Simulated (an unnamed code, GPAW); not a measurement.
**InGaSe2 (model structure) sheet: optical absorption**

Aim: how much light one layer of InGaSe2 (model structure) absorbs, and at which energies. The cell was made here by substitution or stacking, whether or not such a phase is known. The cell is first relaxed with the unnamed code.

Calculated with GPAW 26.7.0; DFT, revPBE, plane-wave PAW (GPAW data sets), scalar-relativistic, RPA, optical limit.

## Step 1: The structure

The cell holds 4 atoms: 1 In, 2 Se and 1 Ga. Cell: a = 3.915 Å, b = 3.915 Å, c = 33.643 Å, α = 90.0°, β = 90.0°, γ = 60.0°. The Ga of the upper face replaced by In in a single layer of GaSe. Vacuum lies along c. The height across the vacuum is the one that the program set for its solve, not the one typed.

## Step 2: Relaxation

The structure was built or cut out here, so it is relaxed before any spectrum is computed.

This step: DFT, revPBE, plane-wave PAW, default files, scalar-relativistic, relaxation (unnamed code).

File input.yaml:

```yaml
crystal:
  lattice:
    - [3.9145426182, 0.0, 0.0]
    - [1.9572713091, 3.3900933516, 0.0]
    - [0.0, 0.0, 20.74487116]
  atoms:
    - { symbol: In, position: [0.0, 0.0, 0.56086534] }
    - { symbol: Se, position: [0.6666666667, 0.6666666667, 0.61861566] }
    - { symbol: Se, position: [0.6666666667, 0.6666666667, 0.38138434] }
    - { symbol: Ga, position: [0.0, 0.0, 0.43908341] }
  periodic: [true, true, false]
kpoints:
  mp_grid: { grid: [7, 7, 1] }
scf:
  occupations: { method: fermi_dirac, width: 0.05 }
hamiltonian:
  xc: revpbe
output:
  forces: true
  stress: true
relax:
  f_tol: 0.02
  max_steps: 50
  cell: {}
```

Started as:

```console
$ dft run input.yaml --threads 1 --pin off --max-ram 4096MiB --backend cpu --events-out ev --progress --plain --runs-dir out
```

Numbers of over 12 decimals in the logs are rounded to 6 here.

What it wrote:

```text
Warning: crystal.periodic: the lattice vector that does not repeat stood 0.000° off the slab's normal, 20.745 Å along it as the deck builds it. The run solves the slab on a vector along the normal, 33.643 Å long, with every atom where it was (on the deck's vector they left 15.82 Å outside them, and the widest stretch free of ions among them is 2.53 Å). A fractional position that the run reports is one of the run's ce [...]
crystal.periodic: the lattice vector that does not repeat stood 0.000° off the slab's normal, 20.745 Å along it as the deck builds it. The run solves the slab on a vector along the normal, 33.643 Å long, with every atom where it was (on the deck's vector they left 15.82 Å outside them, and the widest stretch free of ions among them is 2.53 Å). A fractional position that the run reports is one of the run's cell, which [...]
Engine: dft, aarch64-unknown-linux-gnu
Pseudopotentials: kind: paw
Pseudopotential: In, paw, valence charge 13, recommended cutoff 420 eV (normal), In.paw
Pseudopotential: Se, paw, valence charge 16, recommended cutoff 420 eV (normal), Se.paw
Pseudopotential: Ga, paw, valence charge 13, recommended cutoff 420 eV (normal), Ga.paw
Functional definition: revPBE
  parameter kappa = 1.245
  parameter beta = 0.066725
  exchange = pbe_x(kappa = kappa, mu = beta*pi^2/3)
  correlation = pbe_c(beta = beta)
Crystal: 4 atoms, lattice volume = 446.461 Å³
Basis set: ecut = 420 eV, 8849 PW (Γ), exchange–correlation on 54×54×450 points (8 copies of the dense FFT grid, shifted against one another)
Bands: 35, of which v1, the nominal top of the filled ones, is band 29 counted from 1 (28 counted from 0)
Symmetry: 6 space group operations
Space group: P3m1 (ITA 156), of the structure as read, at distance tolerance 7.6e-5 Å
k-points: 8 of 49 (time reversal used)
Non-local potential: In, projectors of the file, l = 0: 2, l = 1: 2, l = 2: 2, l = 3: 2
Non-local potential: Se, projectors of the file, l = 0: 2, l = 1: 2, l = 2: 3, l = 3: 1
Non-local potential: Ga, projectors of the file, l = 0: 2, l = 1: 2, l = 2: 3, l = 3: 1
PAW form: soft (Blöchl's): semilocal exchange-correlation on the pseudo side does not see the compensation charge
PAW frozen core: In, regenerated for the run's functional, and the local potential with it (the file was generated under x = pbe(κ = 0.804, μ = 0.219515), c = pbe(β = 0.066725))
PAW frozen core: Se, regenerated for the run's functional, and the local potential with it (the file was generated under x = pbe(κ = 0.804, μ = 0.219515), c = pbe(β = 0.066725))
PAW frozen core: Ga, regenerated for the run's functional, and the local potential with it (the file was generated under x = pbe(κ = 0.804, μ = 0.219515), c = pbe(β = 0.066725))
PAW one-centre angular grid: In, 590 points (default); XC on 64 Gauss nodes
PAW one-centre angular grid: Se, 590 points (default); XC on 64 Gauss nodes
PAW one-centre angular grid: Ga, 590 points (default); XC on 64 Gauss nodes
Initial density: superposition of atomic densities (neutral atoms: chi_scale 0, normalization atom), corrected by the library's trained network
Initial wavefunctions: pseudopotential atomic-orbital guess
Functional: x = revpbe(κ = 1.245, μ = 0.219515), c = pbe(β = 0.066725)
SCF iter   1: F=—  HF=-20339.663471 eV  |F-HF|=—  |Δ(HF+E_count)|=         —  Δρ=1.34e-3  dr2=5.03e-2  ethr=1.77e-3  ⟨swp⟩=12.0  Hψ=1636  notcnv=0
preconditioner: auto → Resta (q_TF=auto, 1.942 Å⁻¹)  ε∞=1.6  [insulator: Δε(μ)=1.714 eV  Ē_g=14.261 eV  σ=0.050 eV  W_gap=1.00  n_scr=62 (ndim 8)  ℏωp=10.8 eV  f_vac=0.748  D(μ)=0.00/eV (n_scr^D=0)  ε∞_Penn≈1.6  vacuum switching on, ρ_ref=1.5e-2 e/Å³]
SCF iter   2: F=—  HF=-20339.676805 eV  |F-HF|=—  |Δ(HF+E_count)|=   1.33e-2  Δρ=1.61e-3  dr2=1.69e-1  ethr=8.68e-5  ⟨swp⟩=4.0  Hψ=592  notcnv=0  defer=9
SCF iter   3: F=—  HF=-20339.658013 eV  |F-HF|=—  |Δ(HF+E_count)|=   1.88e-2  Δρ=3.73e-4  dr2=1.02e-3  ethr=8.68e-5  ⟨swp⟩=3.5  Hψ=405  notcnv=0  defer=9
SCF iter   4: F=—  HF=-20339.658208 eV  |F-HF|=—  |Δ(HF+E_count)|=   1.96e-4  Δρ=1.52e-4  dr2=1.15e-4  ethr=1.77e-6  ⟨swp⟩=3.0  Hψ=544  notcnv=0  defer=9
SCF iter   5: F=—  HF=-20339.658236 eV  |F-HF|=—  |Δ(HF+E_count)|=   2.71e-5  Δρ=3.64e-5  dr2=1.49e-5  ethr=1.99e-7  ⟨swp⟩=2.9  Hψ=455  notcnv=0  defer=9
SCF iter   6: F=—  HF=-20339.658226 eV  |F-HF|=—  |Δ(HF+E_count)|=   9.85e-6  Δρ=1.86e-5  dr2=5.31e-6  ethr=2.57e-8  ⟨swp⟩=3.0  Hψ=533  notcnv=0  defer=9
SCF iter   7: F=—  HF=-20339.658226 eV  |F-HF|=—  |Δ(HF+E_count)|=   1.60e-7  Δρ=8.19e-6  dr2=3.00e-7  ethr=9.15e-9  ⟨swp⟩=2.6  Hψ=339  notcnv=0  defer=9
SCF iter   8: F=-20339.658227 eV  HF=-20339.658226 eV  |F-HF|=1.12e-7  |Δ(HF+E_count)|=   5.30e-7  Δρ=2.97e-6  dr2=5.51e-8  ethr=1.72e-10  ⟨swp⟩=6.8  Hψ=1306  notcnv=0
SCF 1 converged in 8 iterations: F = -20339.658227 eV  dr2 = 5.51e-8
  greatest PAW one-centre occupation: 1.000 electrons in one spin orbital (limit 2), on the Se atom at site 1 (counted from 0), in its partial waves of l = 2
relax step   1: F+E_penalty+E_count = -20339.65822654 eV  Δ(F+E_penalty+E_count) = +0.000e0 eV  max|allowed force component| = 1.403e0 eV/Å  Δτ_max = 0.0000 Å  P = +3.104 N/m  Ω = 446.461 Å³  fix = [c, alpha, beta]  reactions: c +0.000 N/m  (8 SCF iters, dr2 threshold 1.00e-7 eV, accepted)
Crystal: 4 atoms, lattice volume = 453.920 Å³
Basis set: ecut = 420 eV, 8981 PW (Γ), exchange–correlation on 54×54×450 points (8 copies of the dense FFT grid, shifted against one another)
Initial density: handed on by an earlier stage of this run
Initial wavefunctions: those handed on with the density
iter 1 solved again at ethr=7.30e-4 eV; its pass at ethr=3.10e-3 eV (dr2=4.23e-1 eV) is discarded
SCF iter   1: F=—  HF=-20339.890403 eV  |F-HF|=—  |Δ(HF+E_count)|=         —  Δρ=4.53e-3  dr2=4.22e-1  ethr=7.30e-4  ⟨swp⟩=1.8  Hψ=1655  notcnv=0
preconditioner: auto → Resta (q_TF=auto, 1.936 Å⁻¹)  ε∞=1.6  [insulator: Δε(μ)=1.496 eV  Ē_g=14.052 eV  σ=0.050 eV  W_gap=1.00  n_scr=62 (ndim 8)  ℏωp=10.7 eV  f_vac=0.741  D(μ)=0.00/eV (n_scr^D=0)  ε∞_Penn≈1.6  vacuum switching on, ρ_ref=1.4e-2 e/Å³]
SCF iter   2: F=—  HF=-20340.031861 eV  |F-HF|=—  |Δ(HF+E_count)|=   1.41e-1  Δρ=6.12e-3  dr2=2.03e0  ethr=7.28e-4  ⟨swp⟩=6.0  Hψ=800  notcnv=0  defer=9  recentre
SCF iter   3: F=—  HF=-20339.851323 eV  |F-HF|=—  |Δ(HF+E_count)|=   1.81e-1  Δρ=2.95e-3  dr2=7.01e-2  ethr=7.28e-4  ⟨swp⟩=4.6  Hψ=481  notcnv=0  defer=8
SCF iter   4: F=—  HF=-20339.844321 eV  |F-HF|=—  |Δ(HF+E_count)|=   7.00e-3  Δρ=7.52e-4  dr2=2.06e-3  ethr=1.21e-4  ⟨swp⟩=3.8  Hψ=490  notcnv=0  defer=9
[...]
Crystal: 4 atoms, lattice volume = 458.300 Å³
Basis set: ecut = 420 eV, 9005 PW (Γ), exchange–correlation on 54×54×450 points (8 copies of the dense FFT grid, shifted against one another)
iter 1 solved again at ethr=6.76e-5 eV; its pass at ethr=3.10e-3 eV (dr2=3.92e-2 eV) is discarded
SCF iter   1: F=—  HF=-20339.876738 eV  |F-HF|=—  |Δ(HF+E_count)|=         —  Δρ=9.89e-4  dr2=4.00e-2  ethr=6.76e-5  ⟨swp⟩=2.4  Hψ=1629  notcnv=0
preconditioner: auto → Resta (q_TF=auto, 1.933 Å⁻¹)  ε∞=1.6  [insulator: Δε(μ)=1.325 eV  Ē_g=14.014 eV  σ=0.050 eV  W_gap=1.00  n_scr=62 (ndim 8)  ℏωp=10.7 eV  f_vac=0.742  D(μ)=0.00/eV (n_scr^D=0)  ε∞_Penn≈1.6  vacuum switching on, ρ_ref=1.4e-2 e/Å³]
SCF iter   2: F=—  HF=-20339.890495 eV  |F-HF|=—  |Δ(HF+E_count)|=   1.38e-2  Δρ=1.82e-3  dr2=1.87e-1  ethr=6.76e-5  ⟨swp⟩=5.4  Hψ=617  notcnv=0  defer=4  recentre
SCF iter   3: F=—  HF=-20339.872535 eV  |F-HF|=—  |Δ(HF+E_count)|=   1.80e-2  Δρ=6.27e-4  dr2=4.27e-3  ethr=6.76e-5  ⟨swp⟩=4.8  Hψ=500  notcnv=0  defer=8
SCF iter   4: F=—  HF=-20339.871666 eV  |F-HF|=—  |Δ(HF+E_count)|=   8.69e-4  Δρ=8.93e-5  dr2=8.02e-5  ethr=7.37e-6  ⟨swp⟩=2.0  Hψ=434  notcnv=0  defer=8
SCF iter   5: F=—  HF=-20339.871699 eV  |F-HF|=—  |Δ(HF+E_count)|=   3.29e-5  Δρ=5.33e-5  dr2=1.67e-5  ethr=1.38e-7  ⟨swp⟩=3.4  Hψ=604  notcnv=0  defer=9
SCF iter   6: F=—  HF=-20339.871697 eV  |F-HF|=—  |Δ(HF+E_count)|=   1.90e-6  Δρ=2.04e-5  dr2=2.71e-6  ethr=2.88e-8  ⟨swp⟩=2.5  Hψ=476  notcnv=0  defer=9
SCF iter   7: F=-20339.871698 eV  HF=-20339.871698 eV  |F-HF|=4.77e-8  |Δ(HF+E_count)|=   6.60e-7  Δρ=7.27e-6  dr2=3.36e-7  ethr=6.90e-10  ⟨swp⟩=4.8  Hψ=1363  notcnv=0
SCF 3 converged in 7 iterations: F = -20339.871698 eV  dr2 = 3.36e-7
relax step   3: F+E_penalty+E_count = -20339.87169784 eV  Δ(F+E_penalty+E_count) = -2.717e-2 eV  max|allowed force component| = 7.493e-2 eV/Å  Δτ_max = 0.0385 Å  P = +0.441 N/m  Ω = 458.300 Å³  energy of the carried Pulay correction = -5.626e-4 eV  fix = [c, alpha, beta]  reactions: c +0.000 N/m  (7 SCF iters, dr2 threshold 4.00e-7 eV, accepted)
[...]
relax step   4: F+E_penalty+E_count = -20339.87344347 eV  Δ(F+E_penalty+E_count) = -1.746e-3 eV  max|allowed force component| = 2.136e-2 eV/Å  Δτ_max = 0.0061 Å  P = +0.183 N/m  Ω = 461.343 Å³  energy of the carried Pulay correction = -7.049e-4 eV  fix = [c, alpha, beta]  reactions: c +0.000 N/m  (6 SCF iters, dr2 threshold 3.51e-7 eV, accepted)
[...]
relax step   5: F+E_penalty+E_count = -20339.87366240 eV  Δ(F+E_penalty+E_count) = -2.189e-4 eV  max|allowed force component| = 7.195e-3 eV/Å  Δτ_max = 0.0018 Å  P = +0.016 N/m  Ω = 463.201 Å³  energy of the carried Pulay correction = -7.913e-4 eV  fix = [c, alpha, beta]  reactions: c +0.000 N/m  (6 SCF iters, dr2 threshold 3.75e-8 eV, accepted)
Initial wavefunctions: pseudopotential atomic-orbital guess (no wavefunctions were taken with the density)
iter 1 solved again at ethr=4.54e-7 eV; its pass at ethr=3.10e-3 eV (dr2=2.63e-4 eV) is discarded
SCF iter   1: F=—  HF=-20339.848848 eV  |F-HF|=—  |Δ(HF+E_count)|=         —  Δρ=2.97e-4  dr2=2.66e-5  ethr=4.54e-7  ⟨swp⟩=5.0  Hψ=2468  notcnv=0
preconditioner: auto → Resta (q_TF=auto, 1.930 Å⁻¹)  ε∞=1.6  [insulator: Δε(μ)=1.295 eV  Ē_g=13.969 eV  σ=0.050 eV  W_gap=1.00  n_scr=62 (ndim 8)  ℏωp=10.6 eV  f_vac=0.742  D(μ)=0.00/eV (n_scr^D=0)  ε∞_Penn≈1.6  vacuum switching on, ρ_ref=1.4e-2 e/Å³]
SCF iter   2: F=—  HF=-20339.865543 eV  |F-HF|=—  |Δ(HF+E_count)|=   1.67e-2  Δρ=1.49e-4  dr2=1.61e-5  ethr=4.59e-8  ⟨swp⟩=4.2  Hψ=591  notcnv=0
SCF iter   3: F=—  HF=-20339.869954 eV  |F-HF|=—  |Δ(HF+E_count)|=   4.41e-3  Δρ=9.68e-5  dr2=4.90e-6  ethr=2.77e-8  ⟨swp⟩=2.9  Hψ=419  notcnv=0  defer=1
SCF iter   4: F=—  HF=-20339.872653 eV  |F-HF|=—  |Δ(HF+E_count)|=   2.70e-3  Δρ=5.42e-5  dr2=7.51e-6  ethr=8.45e-9  ⟨swp⟩=3.0  Hψ=424  notcnv=0  defer=1
SCF iter   5: F=—  HF=-20339.873588 eV  |F-HF|=—  |Δ(HF+E_count)|=   9.35e-4  Δρ=3.33e-5  dr2=2.61e-6  ethr=8.45e-9  ⟨swp⟩=2.6  Hψ=366  notcnv=0  defer=1
SCF iter   6: F=—  HF=-20339.874207 eV  |F-HF|=—  |Δ(HF+E_count)|=   6.18e-4  Δρ=1.27e-5  dr2=2.55e-7  ethr=4.50e-9  ⟨swp⟩=2.8  Hψ=369  notcnv=0  defer=1
SCF iter   7: F=—  HF=-20339.874366 eV  |F-HF|=—  |Δ(HF+E_count)|=   1.60e-4  Δρ=2.67e-6  dr2=8.12e-9  ethr=4.40e-10  ⟨swp⟩=2.9  Hψ=444  notcnv=0  defer=1
SCF iter   8: F=—  HF=-20339.874381 eV  |F-HF|=—  |Δ(HF+E_count)|=   1.49e-5  Δρ=3.79e-7  dr2=4.48e-10  ethr=1.40e-11  ⟨swp⟩=3.5  Hψ=481  notcnv=0  defer=1
SCF iter   9: F=—  HF=-20339.874382 eV  |F-HF|=—  |Δ(HF+E_count)|=   7.91e-7  Δρ=6.45e-8  dr2=2.81e-11  ethr=1.00e-12  ⟨swp⟩=3.0  Hψ=486  notcnv=0  defer=1
SCF iter  10: F=-20339.874382 eV  HF=-20339.874382 eV  |F-HF|=2.39e-8  |Δ(HF+E_count)|=   4.98e-9  Δρ=4.18e-8  dr2=4.96e-12  ethr=1.00e-12  ⟨swp⟩=8.4  Hψ=1647  notcnv=0
SCF 6 converged in 10 iterations: F = -20339.874382 eV  dr2 = 4.96e-12
relax step   6: F+E_penalty+E_count = -20339.87438187 eV  Δ(F+E_penalty+E_count) = -7.195e-4 eV  max|allowed force component| = 7.069e-3 eV/Å  Δτ_max = 0.0000 Å  P = +0.012 N/m  Ω = 463.201 Å³  fix = [c, alpha, beta]  reactions: c +0.000 N/m  stress off target by 1.19e-2 N/m on what of the cell is left free  SCF on the basis re-selected at this cell (its energy is not comparable with the rows above)  (10 SCF iters)
basis re-selected at this cell: Δ(F+E_penalty+E_count) = -7.195e-4 eV, ΔP = -0.004 N/m vs the last step (what re-selecting the basis moved, of the pressure what is left beyond the Pulay correction that the steps carried, after the strain that the cell walked since its last selection, with what the two solves' SCF thresholds leave and, on support functions, any second-order correction that the steps lacked; it is no m [...]
SCF converged after 10 iterations
Free energy (F): -20339.874382 eV
Harris-Foulkes:  -20339.874382 eV  (|F-HF|=2.39e-8)
Internal energy: -20339.874382 eV  (E = F + TS)
E sigma→0 (E₀):  -20339.874382 eV
Entropy (-TS):   -0.000000 eV (-0.000 meV/atom)
Fermi energy:    -5.098084 eV
--- Per-component energies (eV) ---
  E_band       = -1635.941200
  E_kinetic    = 591.948129
  E_local      = -139829.291700  (includes V_loc(G=0)·N_el)
  E_nonlocal   = -402.041063
  E_hartree    = 69313.931341
  E_xc         = -491.539180
  E_vxc        = -350.267306  (∫ρ·V_xc dr)
  E_paw        = -9984.547822  (= ΣΔE_a)
  E_vpaw       = -274.150474  (= ΣTr[D̂ρ^β])
  E_aug_tail   = -0.001278  (compensation charges beyond the density's cutoff)
  E_ewald      = 60462.103099
  E_core_change = -0.435906  (= ΣΔE_core)
  E_smearing   = -0.000000  (= −TS)
  E_closure    = -0.000000  (closes the sum)
  Σ components = -20339.874382   (vs F -20339.874382, Δ=0.00e0)
--- Forces (eV/Å), atoms counted from 1 ---
  atom   1  In     0.00000000    -0.00000000    -0.00706923
  atom   2  Se    -0.00000000     0.00000000     0.00501914
  atom   3  Se    -0.00000000     0.00000000     0.00093687
  atom   4  Ga     0.00000000    -0.00000000     0.00111301
  max |Σ_I F_I| component: 1.98e-7 eV/Å
--- 2D stress c σ (N/m, compression-positive) ---
        0.011854      -0.000000      -0.000000
        0.000000       0.011854      -0.000000
       -0.000000      -0.000000       0.000000
  P = ½ c Tr σ = 0.0119 N/m
--- Relaxed structure (5 steps of the walk, 5 accepted, 1 SCFs on fresh bases) ---
  F+E_penalty+E_count = -20339.87438187 eV   max|allowed force component| = 7.069e-3 eV/Å   (the final SCF, on the basis selected at the relaxed cell)
  cell:  # Å, volume = 463.2011 Å³
    - [3.987257, 0, 0]
    - [1.993629, 3.453066, 0]
    - [0, 0, 33.642666]
  atoms:
    - { symbol: In, position: [1.7898959879568024e-17, 0, 0.346432] }
    - { symbol: Se, position: [0.666667, 0.666667, 0.386253] }
    - { symbol: Se, position: [0.666667, 0.666667, 0.233589] }
    - { symbol: Ga, position: [1.0906624836766526e-17, 0, 0.266942] }
```

Run time: 69 s. Hardware: 1 thread of Arm Neoverse V1, shared host; peak memory 0.58 GiB.

With the open boundary the program solves in a cell lengthened to 33.6 Å along the normal; volumes below are of that cell.

The steps of the relaxation:

| step | energy less that of the first step (eV) | largest force component (eV/Å) | volume (Å³) |
| --- | --- | --- | --- |
| 1 | 0.0000 | 1.4030 | 446.46 |
| 2 | -0.1863 | 0.5718 | 453.92 |
| 3 | -0.2135 | 0.0749 | 458.30 |
| 4 | -0.2152 | 0.0214 | 461.34 |
| 5 | -0.2154 | 0.0072 | 463.20 |
| 6* | -0.2162 | 0.0071 | 463.20 |

Relaxation steps marked * repeat the geometry before them on a plane-wave basis chosen anew for their cell, so energy and pressure can jump there.

The run keeps the 6 symmetry operations that it works with, so distortions that break them were not tested.

| cell as run | before | after | change |
| --- | --- | --- | --- |
| a (Å) | 3.915 | 3.987 | +1.9 % |
| b (Å) | 3.915 | 3.987 | +1.9 % |

The atoms that moved most (Å, along periodic axes as changes of fractional coordinates times the final cell, across vacuum about the mean position):

| atom | dx | dy | dz | length |
| --- | --- | --- | --- | --- |
| Se2 | 0.000 | 0.000 | 0.161 | 0.161 |
| Ga4 | 0.000 | 0.000 | -0.128 | 0.128 |
| Se3 | 0.000 | 0.000 | -0.053 | 0.053 |
| In1 | 0.000 | 0.000 | 0.020 | 0.020 |

The relaxed structure:

```cif
data_structure
_symmetry_space_group_name_H-M 'P 1'
_symmetry_Int_Tables_number 1
_cell_length_a 3.9873
_cell_length_b 3.9873
_cell_length_c 33.6427
_cell_angle_alpha 90.000
_cell_angle_beta 90.000
_cell_angle_gamma 60.000
_cell_volume 463.20
loop_
_atom_site_label
_atom_site_type_symbol
_atom_site_fract_x
_atom_site_fract_y
_atom_site_fract_z
_atom_site_occupancy
In1 In 0.00000 0.00000 0.34643 1
Se2 Se 0.66667 0.66667 0.38625 1
Se3 Se 0.66667 0.66667 0.23359 1
Ga4 Ga 0.00000 0.00000 0.26694 1
```

The relaxation ends with a largest force component of 0.0071 eV/Å.

[end of part 1 of 2]

[Machine, clock and banner lines and Python warnings are left out of the logs.]

[Logs are printed without paths, hosts, clocks, repeated set-up lines and the standing remarks that a program may print on its own settings, such as how far it seeks lower states.]

[Hosts, paths, dates, database ids (printed as entryN), source tags and the programs' standing remarks are cut or masked in the printed files.]
